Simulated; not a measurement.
**How KF (Carobbiite, Fm-3m) expands on warming**

How much does KF (Carobbiite) expand with temperature?

What experiment has found for this phase:
- volume expansion coefficient 104.4 1e-6/K and heat capacity C_P per formula unit 49 J/mol/K near room temperature (given in “High-Throughput Prediction of Finite-Temperature Properties using the Quasi-Harmonic Approximation”, 2016, arXiv:1603.06924)
- volume expansion coefficient 95.1 1e-6/K near room temperature (given in “Descriptors for thermal expansion in solids”, 2017, arXiv:1701.03966)

Calculated with an electronic-structure code; DFT LDA, scalar-relativistic, plane waves, PAW.

### Step 1. Starting point

It takes space group Fm-3m (No. 225, cubic). Conventional cell: a = 5.344 Å, b = 5.344 Å, c = 5.344 Å, α = 90.00°, β = 90.00°, γ = 90.00°. K has 6 F at 2.67 Å nearest. F has 6 K at 2.67 Å nearest. Farther neighbours and most contacts between anions are not listed.

### Step 2. A first coarse run

A cheap single point shows whether the cell is a metal or an insulator and how far it is from rest; that sets the k-mesh and the occupations of what follows.

Contents of input.yaml:

```yaml
crystal:
  lattice:
    - [0.0, 2.67185, 2.67185]
    - [2.67185, 0.0, 2.67185]
    - [2.67185, 2.67185, 0.0]
  atoms:
    - { symbol: K, position: [0.0, 0.0, 0.0] }
    - { symbol: F, position: [0.5, 0.5, 0.5] }
kpoints:
  mp_grid: { grid: [6, 6, 6] }
hamiltonian:
  xc: lda
scf:
  occupations: { method: gaussian, width: 0.1 }
output:
  forces: true
  stress: true
  eigenvalues: true
```

Started as:

```bash
$ dft run input.yaml --threads 4 --pin off --max-ram 16384MiB --backend cpu --events-out ev --progress --plain --runs-dir out
```

Numbers of over 12 decimals in the logs are rounded to 6 here.

Log:

```text
Engine: dft, aarch64-unknown-linux-gnu
Pseudopotentials: kind: paw
Pseudopotential: K, paw, valence charge 9, recommended cutoff 420 eV (normal), K.paw
Pseudopotential: F, paw, valence charge 7, recommended cutoff 420 eV (normal), F.paw
Functional definition: SPW92
  exchange = slater_x
  correlation = pw_c
Crystal: 2 atoms, lattice volume = 38.148 Å³
Basis set: ecut = 420 eV, 725 PW (Γ)
Bands: 12, of which v1, the nominal top of the filled ones, is band 8 counted from 1 (7 counted from 0)
Symmetry: 48 space group operations
Space group: Fm-3m (ITA 225), of the structure as read, at distance tolerance 3.4e-5 Å
k-points: 16 of 216
Non-local potential: K, projectors of the file, l = 0: 3, l = 1: 2, l = 2: 2
Non-local potential: F, projectors of the file, l = 0: 2, l = 1: 2, l = 2: 1
PAW form: soft (Blöchl's): semilocal exchange-correlation on the pseudo side does not see the compensation charge
PAW frozen core: K, regenerated for the run's functional, and the local potential with it (the file was generated under x = pbe(κ = 0.804, μ = 0.219515), c = pbe(β = 0.066725))
PAW frozen core: F, regenerated for the run's functional, and the local potential with it (the file was generated under x = pbe(κ = 0.804, μ = 0.219515), c = pbe(β = 0.066725))
PAW one-centre angular grid: K, 110 points (default); XC on 64 Gauss nodes
PAW one-centre angular grid: F, 110 points (default); XC on 64 Gauss nodes
Initial density: superposition of atomic densities (neutral atoms: chi_scale 0, normalization atom), corrected by the library's trained network
Initial wavefunctions: pseudopotential atomic-orbital guess
Functional: x = slater, c = lda
SCF iter   1: F=—  HF=-2292.754310 eV  |F-HF|=—  |Δ(HF+E_count)|=         —  Δρ=1.54e-2  dr2=6.90e-2  ethr=1.77e-3  ⟨swp⟩=5.3  Hψ=1164  notcnv=0
preconditioner: auto → none  [insulator: Δε(μ)=5.514 eV  Ē_g=17.080 eV  σ=0.100 eV  W_gap=1.00  n_scr=14 (ndim 8)  ℏωp=22.5 eV  f_vac=0.122  D(μ)=0.00/eV (n_scr^D=0)  ε∞_Penn≈2.7]
SCF iter   2: F=—  HF=-2292.740373 eV  |F-HF|=—  |Δ(HF+E_count)|=   1.39e-2  Δρ=1.07e-2  dr2=2.33e-2  ethr=4.31e-4  ⟨swp⟩=2.0  Hψ=489  notcnv=0
SCF iter   3: F=—  HF=-2292.733695 eV  |F-HF|=—  |Δ(HF+E_count)|=   6.68e-3  Δρ=2.17e-3  dr2=8.46e-4  ethr=1.46e-4  ⟨swp⟩=2.0  Hψ=344  notcnv=0
SCF iter   4: F=—  HF=-2292.733400 eV  |F-HF|=—  |Δ(HF+E_count)|=   2.96e-4  Δρ=4.01e-4  dr2=1.97e-5  ethr=5.29e-6  ⟨swp⟩=2.0  Hψ=300  notcnv=0
SCF iter   5: F=—  HF=-2292.733393 eV  |F-HF|=—  |Δ(HF+E_count)|=   7.11e-6  Δρ=1.99e-5  dr2=5.42e-8  ethr=1.23e-7  ⟨swp⟩=2.6  Hψ=297  notcnv=0
SCF iter   6: F=-2292.733393 eV  HF=-2292.733393 eV  |F-HF|=6.51e-9  |Δ(HF+E_count)|=   2.79e-8  Δρ=5.56e-6  dr2=7.49e-9  ethr=3.39e-10  ⟨swp⟩=2.1  Hψ=638  notcnv=0
SCF 1 converged in 6 iterations: F = -2292.733393 eV  dr2 = 7.49e-9
  greatest PAW one-centre occupation: 0.985 electrons in one spin orbital (limit 2), on the K atom at site 0 (counted from 0), in its partial waves of l = 0
SCF converged after 6 iterations
Free energy (F): -2292.733393 eV
Harris-Foulkes:  -2292.733393 eV  (|F-HF|=6.51e-9)
Internal energy: -2292.733393 eV  (E = F + TS)
E sigma→0 (E₀):  -2292.733393 eV
Fermi energy:    3.912815 eV
--- Per-component energies (eV) ---
  E_band       = -129.210523
  E_kinetic    = 459.336478
  E_local      = -1110.579337  (includes V_loc(G=0)·N_el)
  E_nonlocal   = 90.981970
  E_hartree    = 396.867304
  E_xc         = -211.736929
  E_vxc        = -265.500688  (∫ρ·V_xc dr)
  E_paw        = -929.913716  (= ΣΔE_a)
  E_vpaw       = -97.183119  (= ΣTr[D̂ρ^β])
  E_aug_tail   = 0.002025  (compensation charges beyond the density's cutoff)
  E_ewald      = -988.061939
  E_core_change = 0.370752  (= ΣΔE_core)
  E_smearing   = -0.000000  (= −TS)
  E_closure    = -0.000000  (closes the sum)
  Σ components = -2292.733393   (vs F -2292.733393, Δ=0.00e0)
--- Forces (eV/Å), atoms counted from 1 ---
  atom   1  K     -0.00000000     0.00000000     0.00000000
  atom   2  F      0.00000000     0.00000000    -0.00000000
  max |Σ_I F_I| component: 2.90e-29 eV/Å
--- Stress (GPa, compression-positive) ---
       -3.498116       0.000000       0.000000
        0.000000      -3.498116      -0.000000
       -0.000000       0.000000      -3.498116
  P = ⅓ Tr σ = -3.4981 GPa (-34.981 kbar)
--- Band table (eV; the first three rows and the last of 16) ---
  k-point 0: bands = [... 4 lower, -8.0937, 1.0080, 1.0080, 1.0080, 6.8158, 11.5371, 11.5371, 11.5371]
  k-point 1: bands = [... 4 lower, -8.1036, 0.7575, 0.9135, 0.9135, 7.5713, 11.1021, 11.9038, 11.9038]
  k-point 2: bands = [... 4 lower, -8.1229, 0.3449, 0.7312, 0.7312, 9.1461, 10.8109, 12.6395, 12.6395]
  k-point 15: bands = [... 4 lower, -8.2201, 0.6737, 0.8124, 0.8875, 9.6807, 11.3245, 11.8005, 14.3732]
```

Run time: 0.92 s. Hardware: 4 threads of Arm Neoverse V1, shared host; peak memory 0.25 GiB.

This step gave:

- pressure: -3.498 GPa
- gap on the k-mesh: 5.808 eV
- volume per atom: 19.07 Å³

The start is under -3.5 GPa at this level and looks like an insulator or semiconductor on this mesh.

### Step 3. Relaxation

Phonons are second derivatives about a minimum, so cell and atoms are relaxed first, inside the symmetry of the start.

input.yaml, the sections that differ from step 2:

```yaml
kpoints:
  mp_grid: { grid: [8, 8, 8] }
scf:
  occupations: { method: gaussian, width: 0.02 }
relax:
  adjacent_minimum: "off"
  f_tol: 0.005
  max_steps: 80
  cell: { stress_tol: 0.05 }
# crystal, hamiltonian, output: as in step 2
```

Log:

```text
[...]
Crystal: 2 atoms, lattice volume = 38.148 Å³
Basis set: ecut = 420 eV, 725 PW (Γ)
Bands: 12, of which v1, the nominal top of the filled ones, is band 8 counted from 1 (7 counted from 0)
Symmetry: 48 space group operations
[...]
k-points: 29 of 512
[...]
SCF iter   1: F=—  HF=-2292.754365 eV  |F-HF|=—  |Δ(HF+E_count)|=         —  Δρ=1.54e-2  dr2=6.89e-2  ethr=1.77e-3  ⟨swp⟩=6.1  Hψ=2280  notcnv=0
[...]
SCF iter   6: F=-2292.733483 eV  HF=-2292.733483 eV  |F-HF|=8.03e-9  |Δ(HF+E_count)|=   2.88e-8  Δρ=6.10e-6  dr2=9.12e-9  ethr=3.83e-10  ⟨swp⟩=1.6  Hψ=1044  notcnv=0
SCF 1 converged in 6 iterations: F = -2292.733483 eV  dr2 = 9.12e-9
[...]
relax step   1: F+E_penalty+E_count = -2292.73348302 eV  Δ(F+E_penalty+E_count) = +0.000e0 eV  max|allowed force component| = 2.347e-29 eV/Å  Δτ_max = 0.0000 Å  P = -3.497 GPa  Ω = 38.148 Å³  (6 SCF iters, dr2 threshold 1.00e-7 eV, accepted)
Crystal: 2 atoms, lattice volume = 34.287 Å³
Basis set: ecut = 420 eV, 645 PW (Γ)
[...]
iter 1 solved again at ethr=2.05e-4 eV; its pass at ethr=3.10e-3 eV (dr2=3.28e-2 eV) is discarded
[...]
SCF iter   6: F=-2292.785044 eV  HF=-2292.785044 eV  |F-HF|=2.18e-9  |Δ(HF+E_count)|=   1.65e-7  Δρ=2.96e-6  dr2=2.65e-9  ethr=1.25e-9  ⟨swp⟩=5.0  Hψ=1486  notcnv=0
SCF 2 converged in 6 iterations: F = -2292.785044 eV  dr2 = 2.65e-9
relax step   2: F+E_penalty+E_count = -2292.78504449 eV  Δ(F+E_penalty+E_count) = -5.156e-2 eV  max|allowed force component| = 1.068e-29 eV/Å  Δτ_max = 0.0000 Å  P = +0.508 GPa  Ω = 34.287 Å³  energy of the carried Pulay correction = +1.117e-2 eV  (6 SCF iters, dr2 threshold 2.00e-7 eV, accepted)
Crystal: 2 atoms, lattice volume = 34.733 Å³
[...]
SCF iter   5: F=-2292.784283 eV  HF=-2292.784283 eV  |F-HF|=3.00e-9  |Δ(HF+E_count)|=   2.61e-9  Δρ=4.45e-6  dr2=4.10e-9  ethr=1.25e-9  ⟨swp⟩=3.5  Hψ=1141  notcnv=0
SCF 3 converged in 5 iterations: F = -2292.784283 eV  dr2 = 4.10e-9
relax step   3: F+E_penalty+E_count = -2292.78428338 eV  Δ(F+E_penalty+E_count) = +7.611e-4 eV  max|allowed force component| = 1.170e-28 eV/Å  Δτ_max = 0.0000 Å  P = -0.077 GPa  Ω = 34.733 Å³  energy of the carried Pulay correction = +9.821e-3 eV  (5 SCF iters, dr2 threshold 2.00e-7 eV, accepted)
[...]
relax step   4: F+E_penalty+E_count = -2292.78447777 eV  Δ(F+E_penalty+E_count) = -1.944e-4 eV  max|allowed force component| = 5.423e-30 eV/Å  Δτ_max = 0.0000 Å  P = -0.002 GPa  Ω = 34.673 Å³  energy of the carried Pulay correction = +1.000e-2 eV  (4 SCF iters, dr2 threshold 1.50e-8 eV, accepted)
[...]
relax step   5: F+E_penalty+E_count = -2292.77865450 eV  Δ(F+E_penalty+E_count) = +5.823e-3 eV  max|allowed force component| = 6.262e-30 eV/Å  Δτ_max = 0.0000 Å  P = -0.350 GPa  Ω = 34.673 Å³  stress off target by 3.50e-1 GPa  SCF on the basis re-selected at this cell (its energy is not comparable with the rows above)  (6 SCF iters)
[...]
relax step   6: F+E_penalty+E_count = -2292.77975958 eV  Δ(F+E_penalty+E_count) = -1.105e-3 eV  max|allowed force component| = 9.844e-30 eV/Å  Δτ_max = 0.0000 Å  P = +0.017 GPa  Ω = 34.399 Å³  energy of the carried Pulay correction = +8.188e-4 eV  (4 SCF iters, dr2 threshold 2.00e-7 eV, accepted)
[...]
SCF iter   1: F=—  HF=-2292.778750 eV  |F-HF|=—  |Δ(HF+E_count)|=         —  Δρ=7.68e-5  dr2=3.28e-7  ethr=2.19e-6  ⟨swp⟩=2.3  Hψ=2989  notcnv=0
eigensolver tolerance schedule: the retry pair's looser diagonalisation over-reported the residual by 1068.27 of it (diagonalisation noise at 3.11 of the residual, at the tolerance the schedule requests for it); recorded, not acted on — ethr = c·dr2/N_el stays at c = 1.0e-1
[...]
SCF iter   2: F=—  HF=-2292.778749 eV  |F-HF|=—  |Δ(HF+E_count)|=   9.98e-7  Δρ=3.62e-5  dr2=1.59e-7  ethr=2.05e-9  ⟨swp⟩=2.0  Hψ=571  notcnv=0
[...]
SCF iter   5: F=-2292.778749 eV  HF=-2292.778749 eV  |F-HF|=1.82e-12  |Δ(HF+E_count)|=  5.46e-12  Δρ=2.33e-7  dr2=8.47e-12  ethr=1.00e-12  ⟨swp⟩=3.0  Hψ=1420  notcnv=0
SCF 7 converged in 5 iterations: F = -2292.778749 eV  dr2 = 8.47e-12
relax step   7: F+E_penalty+E_count = -2292.77874894 eV  Δ(F+E_penalty+E_count) = +1.011e-3 eV  max|allowed force component| = 7.560e-30 eV/Å  Δτ_max = 0.0000 Å  P = -0.011 GPa  Ω = 34.399 Å³  stress off target by 1.12e-2 GPa  SCF on the basis re-selected at this cell (its energy is not comparable with the rows above)  (5 SCF iters)
[...]
SCF converged after 5 iterations
Free energy (F): -2292.778749 eV
[...]
Internal energy: -2292.778749 eV  (E = F + TS)
E sigma→0 (E₀):  -2292.778749 eV
Fermi energy:    4.958725 eV
[...]
--- Stress (GPa, compression-positive) ---
       -0.011197      -0.000000      -0.000000
       -0.000000      -0.011197      -0.000000
       -0.000000      -0.000000      -0.011197
  P = ⅓ Tr σ = -0.0112 GPa (-0.112 kbar)
--- Band table (eV; the first three rows and the last of 29) ---
  k-point 0: bands = [... 4 lower, -6.9760, 1.7756, 1.7756, 1.7756, 8.1418, 12.5715, 12.5715, 12.5715]
  k-point 1: bands = [... 4 lower, -6.9826, 1.6007, 1.7037, 1.7037, 8.6233, 12.2836, 12.8089, 12.8089]
  k-point 2: bands = [... 4 lower, -6.9982, 1.2366, 1.5362, 1.5362, 9.7835, 11.9342, 13.4062, 13.4062]
  k-point 28: bands = [... 4 lower, -7.0801, 1.2602, 1.6571, 1.6571, 11.5699, 11.5699, 13.4381, 15.7584]
--- Relaxed structure (5 steps of the walk, 5 accepted, 2 SCFs on fresh bases) ---
  F+E_penalty+E_count = -2292.77874894 eV   max|allowed force component| = 7.560e-30 eV/Å   (the final SCF, on the basis selected at the relaxed cell)
  cell:  # Å, volume = 34.3985 Å³
    - [0, 2.581289, 2.581289]
    - [2.581289, 0, 2.581289]
    - [2.581289, 2.581289, 0]
  atoms:
    - { symbol: K, position: [0, 0, 0] }
    - { symbol: F, position: [0.5, 0.5, 0.5] }
```

Run time: 2.4 s. Hardware: 4 threads; peak memory 0.28 GiB.

The steps of the relaxation:

| step | energy less that of the first step (eV) | largest force component (eV/Å) | pressure (GPa) | volume (Å³) |
| --- | --- | --- | --- | --- |
| 1 | 0.0000 | 0.0000 | -3.50 | 38.15 |
| 2 | -0.0516 | 0.0000 | 0.51 | 34.29 |
| 3 | -0.0508 | 0.0000 | -0.08 | 34.73 |
| 4 | -0.0510 | 0.0000 | 0.00 | 34.67 |
| 5* | -0.0452 | 0.0000 | -0.35 | 34.67 |
| 6 | -0.0463 | 0.0000 | 0.02 | 34.40 |
| 7* | -0.0453 | 0.0000 | -0.01 | 34.40 |

Relaxation steps marked * repeat the geometry before them on a plane-wave basis chosen anew for their cell, so energy and pressure can jump there.

Forces are held to the 48 operations that the run works with; a distortion that breaks them can't arise in this run.

| conventional cell, symmetrised | before | after | change |
| --- | --- | --- | --- |
| a (Å) | 5.344 | 5.163 | -3.4 % |
| b (Å) | 5.344 | 5.163 | -3.4 % |
| c (Å) | 5.344 | 5.163 | -3.4 % |
| volume (Å³/atom) | 19.07 | 17.20 | -9.8 % |

The relaxed structure:

```
K F
1.0
     0.00000    2.58129    2.58129
     2.58129    0.00000    2.58129
     2.58129    2.58129    0.00000
K F
1 1
Direct
  0.00000 0.00000 0.00000
  0.50000 0.50000 0.50000
```

Numbers from this step:

| Quantity | Value |
| --- | --- |
| pressure | -0.01120 GPa |
| gap on the k-mesh | 6.366 eV |
| volume per atom | 17.20 Å³ |

The relaxation ends with a pressure of -0.01 GPa.

### Step 4. A second relaxation

The relaxation is run once more from where the first one ended, as the script does after a large change of volume or of the gap, with mesh and occupations reviewed.

Edit input.yaml of step 3 so:

```diff
@@ -2,5 +2,5 @@
   lattice:
-    - [0.0, 2.67185, 2.67185]
-    - [2.67185, 0.0, 2.67185]
-    - [2.67185, 2.67185, 0.0]
+    - [0.0, 2.5812889193, 2.5812889193]
+    - [2.5812889193, 0.0, 2.5812889193]
+    - [2.5812889193, 2.5812889193, 0.0]
   atoms:
```

Log:

```text
[...]
Crystal: 2 atoms, lattice volume = 34.399 Å³
Basis set: ecut = 420 eV, 645 PW (Γ)
Bands: 12, of which v1, the nominal top of the filled ones, is band 8 counted from 1 (7 counted from 0)
Symmetry: 48 space group operations
[...]
k-points: 29 of 512
[...]
k-point 28: bands = [... 4 lower, -7.0801, 1.2602, 1.6571, 1.6571, 11.5699, 11.5699, 13.4381, 15.7584]
--- Relaxed structure (1 steps of the walk, 1 accepted, 1 SCFs on fresh bases) ---
[...]
cell:  # Å, volume = 34.3985 Å³
    - [0.0, 2.5812889193, 2.5812889193]
    - [2.5812889193, 0.0, 2.5812889193]
    - [2.5812889193, 2.5812889193, 0.0]
  atoms:
    - { symbol: K, position: [0.0, 0.0, 0.0] }
    - { symbol: F, position: [0.500000, 0.500000, 0.500000] }
[key lines of the parts left out:]
SCF converged after 4 iterations
Free energy (F): -2292.778749 eV
Fermi energy:    4.958723 eV
P = ⅓ Tr σ = -0.0112 GPa (-0.112 kbar)
```

Wall time 0.8 s (4 threads); peak memory 0.28 GiB.

Little changed from the start: no atom moved by 0.005 Å and no cell edge by 0.1 %.

### Step 5. Relaxing to small residual forces and stress

The relaxation is repeated with tighter thresholds on force and stress, since phonons are sensitive to what is left; a change of mesh or smearing in the input moves the cell too.

input.yaml, the sections that differ from step 4:

```yaml
scf:
  occupations: { method: fixed }
relax:
  adjacent_minimum: "off"
  f_tol: 0.001
  max_steps: 60
  cell: { stress_tol: 0.01 }
# crystal, kpoints, hamiltonian, output: as in step 4
```

Log:

```text
[...]
Crystal: 2 atoms, lattice volume = 34.399 Å³
Basis set: ecut = 420 eV, 645 PW (Γ)
Bands: 12, of which v1, the nominal top of the filled ones, is band 8 counted from 1 (7 counted from 0)
Symmetry: 48 space group operations
[...]
k-points: 29 of 512
[...]
k-point 28: bands = [... 4 lower, -7.0773, 1.2619, 1.6593, 1.6593, 11.5728, 11.5728, 13.4416, 15.7623]
--- Relaxed structure (2 steps of the walk, 2 accepted, 1 SCFs on fresh bases) ---
[...]
cell:  # Å, volume = 34.3898 Å³
    - [0, 2.581070, 2.581070]
    - [2.581070, 0, 2.581070]
    - [2.581070, 2.581070, 0]
  atoms:
    - { symbol: K, position: [0, 0, 0] }
    - { symbol: F, position: [0.5, 0.5, 0.5] }
[key lines of the parts left out:]
SCF converged after 6 iterations
Free energy (F): -2292.778776 eV
Fermi energy:    1.777626 eV
P = ⅓ Tr σ = 0.0000 GPa (0.000 kbar)
```

It took 1 s on 4 threads; peak memory 0.27 GiB.

Little changed from the start: no atom moved by 0.005 Å and no cell edge by 0.1 %.

Numbers from this step:

* pressure: 3.66e-5 GPa
* gap on the k-mesh: 6.368 eV
* volume per atom: 17.19 Å³

The residual pressure is 3.7e-5 GPa, small enough for phonons.

(Part 1 of 4 ends here.)

[Logs are printed without paths, hosts, clocks, repeated set-up lines and the standing remarks that a program may print on its own settings, such as how far it seeks lower states.]

[Hosts, paths, dates, database ids (printed as entryN), source tags and the programs' standing remarks are cut or masked in the printed files.]

[A step with changed settings may run another functional than the one named; its input shows which.]
